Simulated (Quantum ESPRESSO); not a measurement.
# Bilayer AB-type graphene: surface electronic structure

Aim: the bands that angle-resolved photoemission would see on bilayer AB-type graphene, and the vacuum level.

What experiments report for this system:
- Band energy, crossing of 2p-pi and 2p-sigma bands, below Fermi level: 5.8 eV (UPS, He I; as-grown CVD bilayer on CuNi(111); UPS peak, not momentum resolved; band crossing assigned from literature; bilayer on metal substrate). “Chemically Induced Transformation of CVD-Grown Bilayer Graphene into Single Layer Diamond”, 2019, arxiv:1901.02131.
- Core-level shift, C 1s shift of bilayer relative to monolayer: -160 meV (synchrotron scanning photoelectron microscopy; exfoliated bilayer against CVD monolayer, both suspended; Difference of binding energies from different spots; lay 1L value has 0.05 eV uncertainty). “Intrinsic core level photoemission of suspended graphene”, 2018, arxiv:1807.11870.
- Band energy, splitting of the two pi bands at M, lower two branches (uncovered regions): 0.38 eV (ARPES; bilayer graphene on SiC half covered by 1H-TaSe2; 10 K; Lower two branches in a spectrum showing two sets of pi bands; assigned by comparison with as-grown graphene; doped by SiC substrate). “Controlling structure and interfacial interaction of monolayer TaSe2 on bilayer graphene”, 2024, pmc:11018566.

Main program and level: Quantum ESPRESSO 7.5; DFT, PBEsol, plane waves, ultrasoft GBRV pseudopotentials, scalar-relativistic.

### Step 1. Starting point

The structure is monoclinic, space group C2/m (No. 12). The conventional cell has a = 4.255 Å, b = 2.457 Å, c = 3.765 Å, α = 90.00°, β = 111.49°, γ = 90.00°. C has 3 C at 1.42 Å nearest.

### Step 2. The crystal that the slab is cut from

The crystal itself, as given and without relaxation, is the reference for what the surface changes.

scf.in reads:

```
&control
  calculation = 'scf'
  prefix = 'pes'
  outdir = './tmp'
  pseudo_dir = './pp'
  tprnfor = .true.
  tstress = .true.
/
&system
  ibrav = 0
  nat = 2
  ntyp = 1
  ecutwfc = 40.0
  ecutrho = 200.0
  occupations = 'smearing'
  nbnd = 8
  smearing = 'fd'
  degauss = 0.00367
/
&electrons
  conv_thr = 1.2e-08
  mixing_beta = 0.5
  electron_maxstep = 120
/
ATOMIC_SPECIES
C 12.0110 c_pbesol_v1.2.uspp.F.UPF
CELL_PARAMETERS angstrom
 2.127320307 -1.228282440 0.000000000
 2.127320307 1.228282440 0.000000000
 -1.379069631 0.000000000 3.502830079
ATOMIC_POSITIONS crystal
C 0.166644470 0.166644470 0.999906960
C 0.833355530 0.833355530 0.000093040
K_POINTS automatic
12 12 6 0 0 0
```

Launch:

```console
OMP_NUM_THREADS=1 mpirun -n 4 pw.x -nk 4 -in scf.in > scf.out
```

Output:

```text
Program PWSCF v.7.5 starts

     This program is part of the open-source Quantum ESPRESSO suite
     for quantum simulation of materials; please cite
         "P. Giannozzi et al., J. Phys.:Condens. Matter 21 395502 (2009);
         "P. Giannozzi et al., J. Phys.:Condens. Matter 29 465901 (2017);
         "P. Giannozzi et al., J. Chem. Phys. 152 154105 (2020);
          URL
     in publications or presentations arising from this work. More details at

     Parallel version (MPI & OpenMP), running on       4 processor cores
     Number of MPI processes:                 4
     Threads/MPI process:                     1

     MPI processes distributed on     1 nodes
     31173 MiB available memory on the printing compute node when the environment starts

     Current dimensions of program PWSCF are:
     Max number of different atomic species (ntypx) = 10
     Max number of k-points (npk) =  40000
     Max angular momentum in pseudopotentials (lmaxx) =  4
     Message from routine setup:
     using ibrav=0 with symmetry is DISCOURAGED, use correct ibrav instead

     K-points division:     npool     =       4
     Subspace diagonalization in iterative solution of the eigenvalue problem:
     a serial algorithm will be used

     G-vector sticks info
     --------------------
     sticks:   dense  smooth     PW     G-vecs:    dense   smooth      PW
     Sum         301     241     85                 5933     4229     945

     Using Slab Decomposition

     bravais-lattice index     =            0
     lattice parameter (alat)  =       4.6420  a.u.
     unit-cell volume          =     123.5312 (a.u.)^3
     number of atoms/cell      =            2
     number of atomic types    =            1
     number of electrons       =         8.00
     number of Kohn-Sham states=            8
     kinetic-energy cutoff     =      40.0000  Ry
     charge density cutoff     =     200.0000  Ry
     scf convergence threshold =      1.2E-08
     mixing beta               =       0.5000
     number of iterations used =            8  plain     mixing
     Exchange-correlation= SLA  PW   PSX  PSC
                           (   1   4  10   8   0   0   0)

     celldm(1)=   4.642027  celldm(2)=   0.000000  celldm(3)=   0.000000
     celldm(4)=   0.000000  celldm(5)=   0.000000  celldm(6)=   0.000000

     crystal axes: (cart. coord. in units of alat)
               a(1) = (   0.866012  -0.500022   0.000000 )
               a(2) = (   0.866012   0.500022   0.000000 )
               a(3) = (  -0.561407   0.000000   1.425970 )

     reciprocal axes: (cart. coord. in units 2 pi/alat)
               b(1) = (  0.577359 -0.999955  0.227307 )
               b(2) = (  0.577359  0.999955  0.227307 )
               b(3) = ( -0.000000  0.000000  0.701277 )

     PseudoPot. # 1 for C  read from file:
     ./pp/c_pbesol_v1.2.uspp.F.UPF
     Pseudo is Ultrasoft + core correction, Zval =  4.0
     Generated by new atomic code, or converted to UPF format
     Using radial grid of  721 points,  4 beta functions with:
                l(1) =   0
                l(2) =   0
                l(3) =   1
                l(4) =   1
     Q(r) pseudized with  8 coefficients,  rinner =    1.100   1.100   1.100

     atomic species   valence    mass     pseudopotential
     C                 4.00    12.01100     C ( 1.00)

      4 Sym. Ops., with inversion, found

   Cartesian axes

     site n.     atom                  positions (alat units)
         1        C      tau(   1) = (  -0.2727219   0.0000000   1.4258371  )
         2        C      tau(   2) = (   1.4433403   0.0000000   0.0001327  )

     number of k points=   242  Fermi-Dirac smearing, width (Ry)=  0.0037

     Number of k-points >= 100: set verbosity='high' to print them.

     Dense  grid:     5933 G-vectors     FFT dimensions: (  24,  24,  36)

     Smooth grid:     4229 G-vectors     FFT dimensions: (  20,  20,  30)

     Estimated max dynamical RAM per process >       9.49 MB

     Estimated total dynamical RAM >      33.63 MB

     Initial potential from superposition of free atoms

     starting charge       7.9999, renormalised to       8.0000
     Starting wfcs are    8 randomized atomic wfcs

     total cpu time spent up to now is        0.2 secs

     per-process dynamical memory:    11.7 Mb

     Self-consistent Calculation

     iteration #  1     ecut=    40.00 Ry     beta= 0.50
     Davidson diagonalization with overlap
     ethr =  1.00E-02,  avg # of iterations =  4.4

     total cpu time spent up to now is        0.6 secs

     total energy              =     -22.94166847 Ry
     estimated scf accuracy    <       0.19617186 Ry

     iteration #  2     ecut=    40.00 Ry     beta= 0.50
     Davidson diagonalization with overlap
     ethr =  2.45E-03,  avg # of iterations =  1.4

     total cpu time spent up to now is        0.9 secs

     total energy              =     -22.94731723 Ry
     estimated scf accuracy    <       0.01759485 Ry

     iteration #  3     ecut=    40.00 Ry     beta= 0.50
     Davidson diagonalization with overlap
     ethr =  2.20E-04,  avg # of iterations =  2.8

     total cpu time spent up to now is        1.1 secs

     total energy              =     -22.94989022 Ry
     estimated scf accuracy    <       0.00042480 Ry

     iteration #  4     ecut=    40.00 Ry     beta= 0.50
     Davidson diagonalization with overlap
     ethr =  5.31E-06,  avg # of iterations =  3.3

     total cpu time spent up to now is        1.5 secs

     total energy              =     -22.94992139 Ry
     estimated scf accuracy    <       0.00001869 Ry

     iteration #  5     ecut=    40.00 Ry     beta= 0.50
     Davidson diagonalization with overlap
     ethr =  2.34E-07,  avg # of iterations =  2.0

     total cpu time spent up to now is        1.7 secs

     total energy              =     -22.94992528 Ry
     estimated scf accuracy    <       0.00000079 Ry

     iteration #  6     ecut=    40.00 Ry     beta= 0.50
     Davidson diagonalization with overlap
     ethr =  9.89E-09,  avg # of iterations =  1.6

     total cpu time spent up to now is        1.9 secs

     total energy              =     -22.94992538 Ry
     estimated scf accuracy    <       0.00000001 Ry

     iteration #  7     ecut=    40.00 Ry     beta= 0.50
     Davidson diagonalization with overlap
     ethr =  1.72E-10,  avg # of iterations =  2.3

     total cpu time spent up to now is        2.2 secs

     End of self-consistent calculation

     Number of k-points >= 100: set verbosity='high' to print the bands.

     the Fermi energy is     6.5294 ev

!    total energy              =     -22.94992539 Ry
     estimated scf accuracy    <          6.6E-10 Ry
     smearing contrib. (-TS)   =      -0.00000678 Ry
     internal energy E=F+TS    =     -22.94991862 Ry

     The total energy is F=E-TS. E is the sum of the following terms:
     one-electron contribution =      -7.27167856 Ry
     hartree contribution      =       7.44683978 Ry
     xc contribution           =      -7.22036343 Ry
     ewald contribution        =     -15.90471640 Ry

     convergence has been achieved in   7 iterations

     Forces acting on atoms (cartesian axes, Ry/au):

     atom    1 type  1   force =    -0.00011996    0.00000000   -0.00031914
     atom    2 type  1   force =     0.00011996   -0.00000000    0.00031914

     Total force =     0.000482     Total SCF correction =     0.000000

     Computing stress (Cartesian axis) and pressure

          total   stress  (Ry/bohr**3)                   (kbar)     P=        7.20
   0.00007809  -0.00000000  -0.00000256           11.49       -0.00       -0.38
  -0.00000000   0.00007365  -0.00000000           -0.00       10.83       -0.00
  -0.00000256  -0.00000000  -0.00000496           -0.38       -0.00       -0.73

     XML data file, charge density, pseudopotentials, collected wavefunctions

     Called by init_run:

     Called by electrons:

     Called by c_bands:

     Called by *egterg:

     Called by h_psi:
                                        0.00s GPU  (    1468 calls)

     General routines

     Parallel routines

=------------------------------------------------------------------------------=
   JOB DONE.
=------------------------------------------------------------------------------=
```

It took 2.9 s on 4 MPI ranks of Arm Neoverse V1, shared host; 11 s of CPU time.

Numbers from this step:

- free energy: -312.2496 eV
- Fermi energy: 6.529 eV
- pressure: 0.72 GPa
- gap on the k-mesh: 0.4742 eV

At this level the gap is 0.47 eV on the k-mesh of the self-consistent run, which can miss the band edges.

(Continued in part 2 of 7.)

[Logs are printed without paths, hosts, clocks, repeated set-up lines and the standing remarks that a program may print on its own settings, such as how far it seeks lower states.]

[Hosts, paths, dates, database ids (printed as entryN), source tags and the programs' standing remarks are cut or masked in the printed files.]

[Maps of the electrostatic potential energy from the unnamed code leave out the sawtooth potential of an applied field or a dipole correction, so their vacuum need not be flat; work functions include it.]
